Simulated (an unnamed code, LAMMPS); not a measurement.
# How settings change the result for glassy 57SiO2-27Al2O3-16BaO (mol %) (149 atoms)

One fixed geometry of glassy 57SiO2-27Al2O3-16BaO (mol %) (149 atoms) is solved on a ladder of settings. A setting counts as converged where the r.m.s. difference of forces stays under 1 % of the r.m.s. force.

Method: Kohn-Sham DFT, PBE, PAW (set soft_2), plane waves, in the unnamed code.

## 1. Starting point

The cell holds 149 atoms: 25 Si, 24 Al, 7 Ba and 93 O. Its edges and angles: a = 12.287 Å, b = 12.287 Å, c = 12.287 Å, α = 90.0°, β = 90.0°, γ = 90.0°. 149 atoms (25 Si, 24 Al, 7 Ba, 93 O) placed at random at 3.4 g/cm³, melted at 4000 K for 10 ps at fixed volume with the Morse and Coulomb pair potential with partial charges (Pedone, Malavasi, Menziani, Cormack and Segre, J. Phys. Chem. B 110, 11780 (2006)). Quenched from 4000 K to 300 K at 25 K/ps and fixed volume, held 5 ps.

Before any run, some limits are plain. The quench rate of 25 K/ps far exceeds what a furnace or splat quench reaches, so expect more defects and frozen-in strain than in a real sample. The starting topology of bonds comes from the classical model, and needn't be the one that DFT or experiment would give. Only the Γ point is sampled in the main run, in a cell whose shortest periodic width is 12 Å. Spin–orbit coupling is left out, which matters for the levels of the heavy elements.

## 2. Making the structure

A classical potential supplies the starting structure, since it reaches far longer times than DFT.

This step: classical MD, Morse and Coulomb pair potential with partial charges (Pedone, Malavasi, Menziani, Cormack and Segre, J. Phys. Chem. B 110, 11780 (2006)) (LAMMPS 22 Jul 2025 - Update 4).

in.lmp

```
# melt-quench of Si25Al24Ba7O93
units metal
atom_style charge
boundary p p p
region box block 0 12.2866 0 12.2866 0 12.2866
create_box 4 box
mass 1 28.0850   # Si
mass 2 26.9815   # Al
mass 3 137.3270   # Ba
mass 4 15.9990   # O
create_atoms 1 random 25 254758 NULL overlap 1.5 maxtry 2000
create_atoms 2 random 24 254765 NULL overlap 1.5 maxtry 2000
create_atoms 3 random 7 254772 NULL overlap 1.5 maxtry 2000
create_atoms 4 random 93 254779 NULL overlap 1.5 maxtry 2000
pair_style hybrid/overlay pedone 5.5 coul/long 8.0
pair_coeff * * coul/long
pair_coeff 1 4 pedone 0.340554 2.006700 2.100000 1   # Si-O
pair_coeff 2 4 pedone 0.361581 1.900442 2.164818 0.9   # Al-O
pair_coeff 3 4 pedone 0.065011 1.547596 3.393410 5   # Ba-O
pair_coeff 4 4 pedone 0.042395 1.379316 3.618701 22   # O-O
set type 1 charge 2.4
set type 2 charge 1.8
set type 3 charge 1.2
set type 4 charge -1.2
kspace_style pppm 1.0e-4
neigh_modify delay 0 every 1 check yes
thermo_style custom step time temp pe press density
thermo_modify norm yes
timestep 0.002
thermo 100
min_style cg
minimize 1e-4 1e-4 200 2000
reset_timestep 0
velocity all create 4000 254759 mom yes dist gaussian
# [... 11 lines left out ...]
fix md all nvt temp 4000 300 0.2
run 74000 post no
unfix md
thermo 1250
fix md all nvt temp 300 300 0.2
run 2500 post no
unfix md
write_dump all custom glass.dump id type xs ys zs modify sort id
```

On the command line:

```sh
$ lmp -in in.lmp -log none -nocite
```

Numbers of over 12 decimals in the logs are rounded to 6 here.

The log of the run:

```text
LAMMPS (22 Jul 2025 - Update 4)
Created orthogonal box = (0 0 0) to (12.2866 12.2866 12.2866)
Created 25 atoms
Created 24 atoms
Created 7 atoms
Created 93 atoms
PPPM initialization ...
  G vector (1/distance) = 0.3917421
  grid = 15 15 15
  estimated relative force accuracy = 3.7697075e-05
   Step          Time           Temp          PotEng         Press         Density
         0   0              0              0.59154697     868014.45      3.4010196
        71   0.142          0             -14.824811      24522.362      3.4010196
Minimization stats:
  Stopping criterion = energy tolerance
[... 17 lines left out ...]
[... 1 line left out ...]
   Step          Time           Temp          PotEng         Press         Density
[... 11 lines left out ...]
     80000   160            263.22045     -15.018405      1242.0279      3.4010196
   Step          Time           Temp          PotEng         Press         Density
     80000   160            263.22045     -15.018405      1242.0279      3.4010196
     81250   162.5          284.00359     -15.020089     -10758.949      3.4010196
     82500   165            300.1256      -15.016878     -13224.312      3.4010196
```

## 3. Plane-wave single point

This run is the reference for what follows, at a cutoff of 420 eV.

input.yaml

```yaml
crystal:
  lattice:
    - [12.2866, 0.0, 0.0]
    - [0.0, 12.2866, 0.0]
    - [0.0, 0.0, 12.2866]
  atoms:
    - { symbol: Si, position: [0.21718, 0.85645, 0.61604] }
    - { symbol: Si, position: [0.63965, 0.77776, 0.15884] }
    - { symbol: Si, position: [0.43428, 0.96216, 0.67604] }
    - { symbol: Si, position: [0.99388, 0.77292, 0.74085] }
    - { symbol: Si, position: [0.24228, 0.45895, 0.06451] }
    - { symbol: Si, position: [0.04476, 0.18605, 0.3817] }
    - { symbol: Si, position: [0.13762, 0.37212, 0.84587] }
    - { symbol: Si, position: [0.22105, 0.76784, 0.36945] }
    - { symbol: Si, position: [0.45024, 0.82332, 0.88001] }
    - { symbol: Si, position: [0.18957, 0.63197, 0.70217] }
    - { symbol: Si, position: [0.43377, 0.56082, 0.94628] }
    - { symbol: Si, position: [0.26196, 0.14771, 0.11151] }
    - { symbol: Si, position: [0.97658, 0.78294, 0.15609] }
    - { symbol: Si, position: [0.83757, 0.42465, 0.31196] }
    - { symbol: Si, position: [0.35528, 0.19781, 0.34974] }
    - { symbol: Si, position: [0.66119, 0.55158, 0.03421] }
    - { symbol: Si, position: [0.75284, 0.65874, 0.82698] }
    - { symbol: Si, position: [0.27958, 0.42692, 0.4498] }
    - { symbol: Si, position: [0.64362, 0.70624, 0.40165] }
    - { symbol: Si, position: [0.80873, 0.34227, 0.08417] }
    - { symbol: Si, position: [0.72743, 0.32242, 0.78606] }
    - { symbol: Si, position: [0.7809, 0.1136, 0.44471] }
    - { symbol: Si, position: [0.97327, 0.71728, 0.3936] }
    - { symbol: Si, position: [0.07137, 0.15686, 0.78816] }
    - { symbol: Si, position: [0.8857, 0.38153, 0.56403] }
    - { symbol: Al, position: [0.84366, 0.1303, 0.90678] }
    - { symbol: Al, position: [0.78541, 0.86044, 0.977] }
    - { symbol: Al, position: [0.12922, 0.97624, 0.24243] }
    - { symbol: Al, position: [0.62808, 0.99719, 0.89312] }
    - { symbol: Al, position: [0.60021, 0.4662, 0.34589] }
    - { symbol: Al, position: [0.8634, 0.13187, 0.66889] }
    - { symbol: Al, position: [0.59674, 0.23274, 0.29841] }
    [... 111 atom lines left out ...]
    - { symbol: O, position: [0.08872, 0.67828, 0.77192] }
    - { symbol: O, position: [0.94978, 0.12991, 0.00908] }
    - { symbol: O, position: [0.32739, 0.186, 0.21886] }
    - { symbol: O, position: [0.75345, 0.78592, 0.8675] }
    - { symbol: O, position: [0.75107, 0.19425, 0.78975] }
    - { symbol: O, position: [0.75696, 0.24094, 0.01688] }
kpoints:
  mp_grid: { grid: [1, 1, 1] }
hamiltonian:
  xc: pbe
scf:
  occupations: { method: fermi_dirac, width: 0.025 }
output:
  forces: true
  stress: true
  populations: true
  dos:
    method: { smearing: { sigma: 0.08 } }
    de: 0.1
    projected: { site_lists: { Al: [Al], Ba: [Ba], O: [O], Si: [Si] } }
  eigenvalues: true
  write_density: true
  write_potential: true
  volumetric_format: npy
```

On the command line:

```sh
$ dft run input.yaml --threads 4 --pin off --max-ram 8192MiB --backend cpu --events-out ev --progress --plain --runs-dir out
```

The log of the run:

```text
Engine: dft, x86_64-unknown-linux-gnu
Pseudopotentials: kind: paw
Pseudopotential: Si, paw, valence charge 4, recommended cutoff 420 eV (normal), Si.paw
Pseudopotential: Al, paw, valence charge 3, recommended cutoff 420 eV (normal), Al.paw
Pseudopotential: Ba, paw, valence charge 10, recommended cutoff 420 eV (normal), Ba.paw
Pseudopotential: O, paw, valence charge 6, recommended cutoff 420 eV (normal), O.paw
[... 5 lines on functional and potentials left out ...]
Crystal: 149 atoms, lattice volume = 1854.792 Å³
Basis set: ecut = 420 eV, 36257 PW (Γ), exchange–correlation on 180×180×180 points (8 copies of the dense FFT grid, shifted against one another)
Bands: 549, of which v1, the nominal top of the filled ones, is band 400 counted from 1 (399 counted from 0)
Symmetry: 1 space group operations
Space group: P1 (ITA 1), of the structure as read, at distance tolerance 1.2e-4 Å
k-points: 1
[... 9 lines on functional and potentials left out ...]
Initial density: superposition of atomic densities (neutral atoms: chi_scale 0, normalization atom), corrected by the library's trained network
Initial wavefunctions: pseudopotential atomic-orbital guess
Functional: x = pbe(κ = 0.804, μ = 0.219515), c = pbe(β = 0.066725)
SCF iter   1: F=—  HF=-123387.638797 eV  |F-HF|=—  |Δ(HF+E_count)|=         —  Δρ=2.29e-3  dr2=1.24e-1  ethr=1.77e-3  ⟨swp⟩=6.0  Hψ=2594  notcnv=0  defer=125
preconditioner: auto → Resta (q_TF=auto, 2.372 Å⁻¹)  ε∞=3.5  [insulator: Δε(μ)=3.759 eV  Ē_g=15.247 eV  σ=0.025 eV  W_gap=1.00  n_scr=436 (ndim 8)  ℏωp=24.2 eV  f_vac=0.052  D(μ)=0.00/eV (n_scr^D=0)  ε∞_Penn≈3.5]
SCF iter   2: F=—  HF=-123387.640844 eV  |F-HF|=—  |Δ(HF+E_count)|=   2.05e-3  Δρ=1.22e-3  dr2=3.07e-2  ethr=1.55e-5  ⟨swp⟩=2.0  Hψ=946  notcnv=0  defer=142
SCF iter   3: F=—  HF=-123387.645204 eV  |F-HF|=—  |Δ(HF+E_count)|=   4.36e-3  Δρ=5.49e-4  dr2=8.14e-3  ethr=3.83e-6  ⟨swp⟩=2.0  Hψ=749  notcnv=0  defer=142
SCF iter   4: F=—  HF=-123387.645136 eV  |F-HF|=—  |Δ(HF+E_count)|=   6.79e-5  Δρ=1.67e-4  dr2=5.56e-4  ethr=1.02e-6  ⟨swp⟩=2.0  Hψ=717  notcnv=0  defer=142
SCF iter   5: F=—  HF=-123387.645278 eV  |F-HF|=—  |Δ(HF+E_count)|=   1.42e-4  Δρ=1.05e-4  dr2=1.72e-4  ethr=6.95e-8  ⟨swp⟩=2.0  Hψ=797  notcnv=0  defer=142
SCF iter   6: F=—  HF=-123387.645280 eV  |F-HF|=—  |Δ(HF+E_count)|=   1.80e-6  Δρ=3.00e-5  dr2=1.63e-5  ethr=2.15e-8  ⟨swp⟩=2.0  Hψ=797  notcnv=0  defer=142
SCF iter   7: F=—  HF=-123387.649659 eV  |F-HF|=—  |Δ(HF+E_count)|=   4.38e-3  Δρ=1.08e-5  dr2=2.09e-6  ethr=2.04e-9  ⟨swp⟩=2.0  Hψ=942  notcnv=0  defer=142
SCF iter   8: F=—  HF=-123387.649661 eV  |F-HF|=—  |Δ(HF+E_count)|=   1.87e-6  Δρ=7.85e-6  dr2=9.48e-7  ethr=2.61e-10  ⟨swp⟩=2.0  Hψ=797  notcnv=0  defer=142
SCF iter   9: F=-123387.649661 eV  HF=-123387.649661 eV  |F-HF|=2.98e-8  |Δ(HF+E_count)|=   2.24e-8  Δρ=1.59e-6  dr2=4.75e-8  ethr=1.25e-11  ⟨swp⟩=23.0  Hψ=5638  notcnv=0
SCF 1 converged in 9 iterations: F = -123387.649661 eV  dr2 = 4.75e-8
  greatest PAW one-centre occupation: 0.955 electrons in one spin orbital (limit 2), on the Ba atom at site 49 (counted from 0), in its partial waves of l = 0
SCF converged after 9 iterations
Free energy (F): -123387.649661 eV
Harris-Foulkes:  -123387.649661 eV  (|F-HF|=2.98e-8)
Internal energy: -123387.649661 eV  (E = F + TS)
E sigma→0 (E₀):  -123387.649661 eV
Fermi energy:    7.350915 eV
--- Per-component energies (eV) ---
  E_band       = -1926.098207
  E_kinetic    = 19566.497825
  E_local      = -45505.143601  (includes V_loc(G=0)·N_el)
  E_nonlocal   = 5720.159632
  E_hartree    = 16918.065305
  E_xc         = -10485.288751
  E_vxc        = -11718.636813  (∫ρ·V_xc dr)
  E_paw        = -75409.518231  (= ΣΔE_a)
  E_vpaw       = -3825.336589  (= ΣTr[D̂ρ^β])
  E_aug_tail   = 0.237001  (compensation charges beyond the density's cutoff)
  E_ewald      = -34192.658843
  E_smearing   = -0.000000  (= −TS)
  E_closure    = -0.000000  (closes the sum)
  Σ components = -123387.649661   (vs F -123387.649661, Δ=0.00e0)
--- Forces (eV/Å), atoms counted from 1 ---
  atom   1  Si    -1.96833325    -1.15765565    -0.80849590
  atom   2  Si    -1.11371850    -1.69961198     0.97729383
  atom   3  Si     1.77923484    -0.91849113     2.62800410
  atom   4  Si     2.17684194     0.77297084     1.72164379
  atom   5  Si     0.90798897     1.08855355    -0.75958871
  atom   6  Si    -3.52943793    -0.93597929    -0.62188344
  atom   7  Si     0.53182556    -1.32110587     1.07859020
  atom   8  Si    -2.33672048    -1.77113938     1.83739196
  atom   9  Si     2.21011958    -1.34305901    -2.36928125
  atom  10  Si    -0.49939004     2.65201359    -1.90855858
  atom  11  Si    -0.22221805     2.40488821     0.07452040
  atom  12  Si    -2.50470279     0.86893122     0.58983814
  atom  13  Si     2.60506017     0.19349759     0.31227071
  atom  14  Si    -0.71554437    -0.50537555     0.43249245
[...]
atom 148  O      1.20871917    -2.77322188     0.44348803
  atom 149  O     -0.69970560    -1.29092553    -0.21654175
  max |Σ_I F_I| component: 6.45e-5 eV/Å
--- Stress (GPa, compression-positive) ---
        6.934595      -0.647438       0.585574
       -0.647436       7.788261       0.638720
        0.585563       0.638720       6.844465
  P = ⅓ Tr σ = 7.1891 GPa (71.891 kbar)
--- Band table (eV) ---
  k-point 0: bands = ["-21.3654", "-21.0687", "-20.8652", "-20.4603", [... 533 levels ...], "14.8560", "14.8659", "14.9060", "14.9148", "14.9266", "14.9383", "14.9424", "14.9647", "14.9930", "15.0155", "15.0474", "15.0633"]
--- Löwdin populations: 149 sites ---
  site symbol       q [e]
     0     Si      2.2831
     1     Si      2.2886
     2     Si      2.2728
[...]
148      O      6.7830
  spilling = 0.011750 (of n_electrons = 800.000000)
```

Elapsed: 29 s, on 4 threads of INTEL XEON PLATINUM 8581C at 2.30GHz (Emerald Rapids), shared host; peak memory 3 GiB.

Reading the cycles: dr2 is the Hartree energy of the density residual (eV), the measure of convergence; HF is the Harris–Foulkes estimate of the energy, which meets the free energy F at convergence.

Numbers from this run:

* free energy: -123387.6497 eV
* free energy per atom: -828.1050 eV/atom
* SCF cycles: 9
* pressure: 7.189 GPa
* r.m.s. force component: 1.214 eV/Å
* longest force: 5 eV/Å
* Fermi energy: 7.351 eV
* gap (highest filled to lowest empty level): 3.668 eV
* spilling of the projection: 0.01175

The r.m.s. force component of 1.2 eV/Å and the pressure of 7.2 GPa set the scale for the differences below.

## 4. Cutoff 500 eV

A higher cutoff tests whether the basis of the reference is converged. It goes from 420 to 500 eV.

input.yaml: that of step 3 with these lines changed.

```diff
@@ -16,3 +16,3 @@
   stress: true
-  populations: true
+  populations: intrinsic
   dos:
@@ -22,4 +22,3 @@
   eigenvalues: true
-  write_density: true
-  write_potential: true
-  volumetric_format: npy
+basis:
+  ecutwfc: "500 eV"
```

The log of the run:

```text
[...]
Crystal: 149 atoms, lattice volume = 1854.792 Å³
Basis set: ecut = 500 eV, 47089 PW (Γ), exchange–correlation on 180×180×180 points (8 copies of the dense FFT grid, shifted against one another)
Bands: 549, of which v1, the nominal top of the filled ones, is band 400 counted from 1 (399 counted from 0)
Symmetry: 1 space group operations
[...]
k-points: 1
[...]
SCF iter   1: F=—  HF=-123388.116381 eV  |F-HF|=—  |Δ(HF+E_count)|=         —  Δρ=2.48e-3  dr2=1.26e-1  ethr=1.77e-3  ⟨swp⟩=6.0  Hψ=2594  notcnv=0  defer=127
[...]
SCF iter   8: F=—  HF=-123388.119562 eV  |F-HF|=—  |Δ(HF+E_count)|=   1.75e-6  Δρ=7.63e-6  dr2=9.00e-7  ethr=2.80e-10  ⟨swp⟩=2.0  Hψ=797  notcnv=0  defer=142
SCF iter   9: F=-123388.119562 eV  HF=-123388.119562 eV  |F-HF|=2.84e-8  |Δ(HF+E_count)|=   7.32e-8  Δρ=1.65e-6  dr2=4.93e-8  ethr=1.25e-11  ⟨swp⟩=18.0  Hψ=4496  notcnv=0
SCF 1 converged in 9 iterations: F = -123388.119562 eV  dr2 = 4.93e-8
[...]
SCF converged after 9 iterations
Free energy (F): -123388.119562 eV
[...]
Internal energy: -123388.119562 eV  (E = F + TS)
E sigma→0 (E₀):  -123388.119562 eV
Fermi energy:    7.351559 eV
[...]
Σ components = -123388.119562   (vs F -123388.119562, Δ=0.00e0)
--- Forces (eV/Å), atoms counted from 1 ---
  atom   1  Si    -1.96894558    -1.15714083    -0.80824678
  atom   2  Si    -1.11375247    -1.69928702     0.97710770
  atom   3  Si     1.77932056    -0.91848304     2.62736225
  atom   4  Si     2.17603578     0.77310980     1.72212782
[...]
atom 149  O     -0.69910020    -1.29131024    -0.21672020
  max |Σ_I F_I| component: 7.53e-5 eV/Å
--- Stress (GPa, compression-positive) ---
        6.949925      -0.647321       0.584670
       -0.647320       7.802993       0.638766
        0.584660       0.638766       6.860771
  P = ⅓ Tr σ = 7.2046 GPa (72.046 kbar)
--- Band table (eV) ---
[...]
--- intrinsic populations: 149 sites ---
  site symbol       q [e]
     0     Si      2.2990
     1     Si      2.3079
     2     Si      2.2892
[...]
148      O      6.8620
  spilling = -0.000000 (of n_electrons = 800.000000)
```

It took 33 s on 4 threads; peak memory 3.6 GiB.

Forces differ from the reference by 0.60 meV/Å r.m.s., 0.049 % of their size, well within a tolerance of 1 %; the energy by -3.2 meV/atom.

## 5. Functional RPBE

This functional strengthens the gradient correction of exchange, which tends to weaken binding against PBE.

This step: Kohn-Sham DFT, RPBE, PAW (set soft_2), plane waves (unnamed code).

input.yaml, the sections that differ from step 4:

```yaml
hamiltonian:
  xc: rpbe
output:
  forces: true
  stress: true
  populations: intrinsic
  dos:
    method: { smearing: { sigma: 0.15 } }
    de: 0.1
    projected: { site_lists: { Al: [Al], Ba: [Ba], O: [O], Si: [Si] } }
  eigenvalues: true
# crystal, kpoints, scf: as in step 4
# basis: removed
```

The log of the run:

```text
[...]
Crystal: 149 atoms, lattice volume = 1854.792 Å³
Basis set: ecut = 420 eV, 36257 PW (Γ), exchange–correlation on 180×180×180 points (8 copies of the dense FFT grid, shifted against one another)
Bands: 549, of which v1, the nominal top of the filled ones, is band 400 counted from 1 (399 counted from 0)
Symmetry: 1 space group operations
[...]
k-points: 1
[...]
SCF iter   1: F=—  HF=-123761.393537 eV  |F-HF|=—  |Δ(HF+E_count)|=         —  Δρ=4.61e-3  dr2=4.40e-1  ethr=1.77e-3  ⟨swp⟩=6.0  Hψ=2593  notcnv=0  defer=126
[...]
SCF iter   9: F=—  HF=-123761.360912 eV  |F-HF|=—  |Δ(HF+E_count)|=   1.29e-6  Δρ=4.14e-6  dr2=2.53e-7  ethr=8.76e-11  ⟨swp⟩=2.0  Hψ=799  notcnv=0  defer=144
SCF iter  10: F=-123761.360912 eV  HF=-123761.360912 eV  |F-HF|=2.38e-8  |Δ(HF+E_count)|=   2.86e-8  Δρ=9.74e-7  dr2=1.96e-8  ethr=1.25e-11  ⟨swp⟩=20.0  Hψ=4076  notcnv=0
SCF 1 converged in 10 iterations: F = -123761.360912 eV  dr2 = 1.96e-8
[...]
SCF converged after 10 iterations
Free energy (F): -123761.360912 eV
[...]
Internal energy: -123761.360912 eV  (E = F + TS)
E sigma→0 (E₀):  -123761.360912 eV
Fermi energy:    7.611728 eV
[...]
Σ components = -123761.360912   (vs F -123761.360912, Δ=0.00e0)
--- Forces (eV/Å), atoms counted from 1 ---
  atom   1  Si    -2.04030783    -1.13638455    -0.80805940
  atom   2  Si    -1.12772822    -1.71956542     0.98386301
  atom   3  Si     1.82102617    -0.92193866     2.65265541
  atom   4  Si     2.18991153     0.79356531     1.76449995
[...]
atom 149  O     -0.69954833    -1.35442029    -0.26935109
  max |Σ_I F_I| component: 4.21e-5 eV/Å
--- Stress (GPa, compression-positive) ---
       10.635917      -0.672777       0.584192
       -0.672775      11.435785       0.654908
        0.584176       0.654907      10.509398
  P = ⅓ Tr σ = 10.8604 GPa (108.604 kbar)
--- Band table (eV) ---
[...]
--- intrinsic populations: 149 sites ---
  site symbol       q [e]
     0     Si      2.2811
     1     Si      2.2893
     2     Si      2.2724
[...]
148      O      6.8737
  spilling = 0.000000 (of n_electrons = 800.000000)
```

Wall time 28 s (4 threads); peak memory 3 GiB; 1.7 min of CPU time.

Forces differ from the reference by 55 meV/Å r.m.s., 4.5 % of their size; the pressure by +3.7 GPa and the gap by +0.16 eV.

(Part 1 of 3 ends here.)

[Logs are printed without paths, hosts, clocks, repeated set-up lines and the standing remarks that a program may print on its own settings, such as how far it seeks lower states.]

[Hosts, paths, dates, database ids (printed as entryN), source tags and the programs' standing remarks are cut or masked in the printed files.]
